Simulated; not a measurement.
# Calculated records

### MnSe2 (model structure) sheet: optical absorption

The cell holds 3 atoms: 2 Se and 1 Mn. Cell: a = 3.474 Å, b = 3.474 Å, c = 17.880 Å, α = 90.0°, β = 90.0°, γ = 60.0°. All S replaced by Se in a single layer of MnS2. Vacuum lies along c.

```
Se Mn
1.0
     3.47366    0.00000    0.00000
     1.73683    3.00828    0.00000
     0.00000    0.00000   17.88000
Se Mn
2 1
Direct
  0.00000 0.00000 0.58048
  0.66667 0.66667 0.41952
  0.33333 0.33333 0.50000
```

- method: DFT, PBE, plane-wave PAW, default files, scalar-relativistic, independent-particle optical response without local fields (and 2 further levels or steps)
- program: unnamed code
- settings of one run: response mesh 21×21×1, line width 0.05 eV, carrier damping 0.05 eV, cutoff 420 eV, Fermi-Dirac occupations, smearing width 0.05 eV, geometry relaxed, collinear spin, starting moments 0 0 4 μB
- cost: 3 runs, 1.7 min in all on 4 threads of Intel Xeon Platinum 8175M at 2.50GHz (Skylake/Cascade Lake), shared host (the runs of this entry)
- notes: The run is spin-polarised, with a total moment of 2.82 μB a cell (absolute 3.21). Values taken over the cell’s volume include its vacuum. The program’s warnings: optics band completion, optics on partly filled bands and stability check not made. The Fermi-Dirac width of 0.05 eV acts as an electron temperature of 580 K in the carriers’ term. The carriers’ damping of 0.05 eV is typed, not computed; it shapes the response at the lowest energies. The magnetic state comes from one start and need not be the lowest.
- gap on the path: 0 eV
- strongest absorbance peak: 2.89 eV
- peak absorbance: 15.0 %

At this level (PBE, independent particles) the MnSe2 sheet is metallic or nearly so and absorbs 9.7 % of green light at normal incidence. In the base run the highest peak of the absorbance, the carriers’ rise at the lowest energies apart, is 15.0 % of normally incident light, at 2.89 eV (E ∥ x, up to 15 eV).

[Logs are printed without paths, hosts, clocks, repeated set-up lines and the standing remarks that a program may print on its own settings, such as how far it seeks lower states.]

[Hosts, paths, dates, database ids (printed as entryN), source tags and the programs' standing remarks are cut or masked in the printed files.]
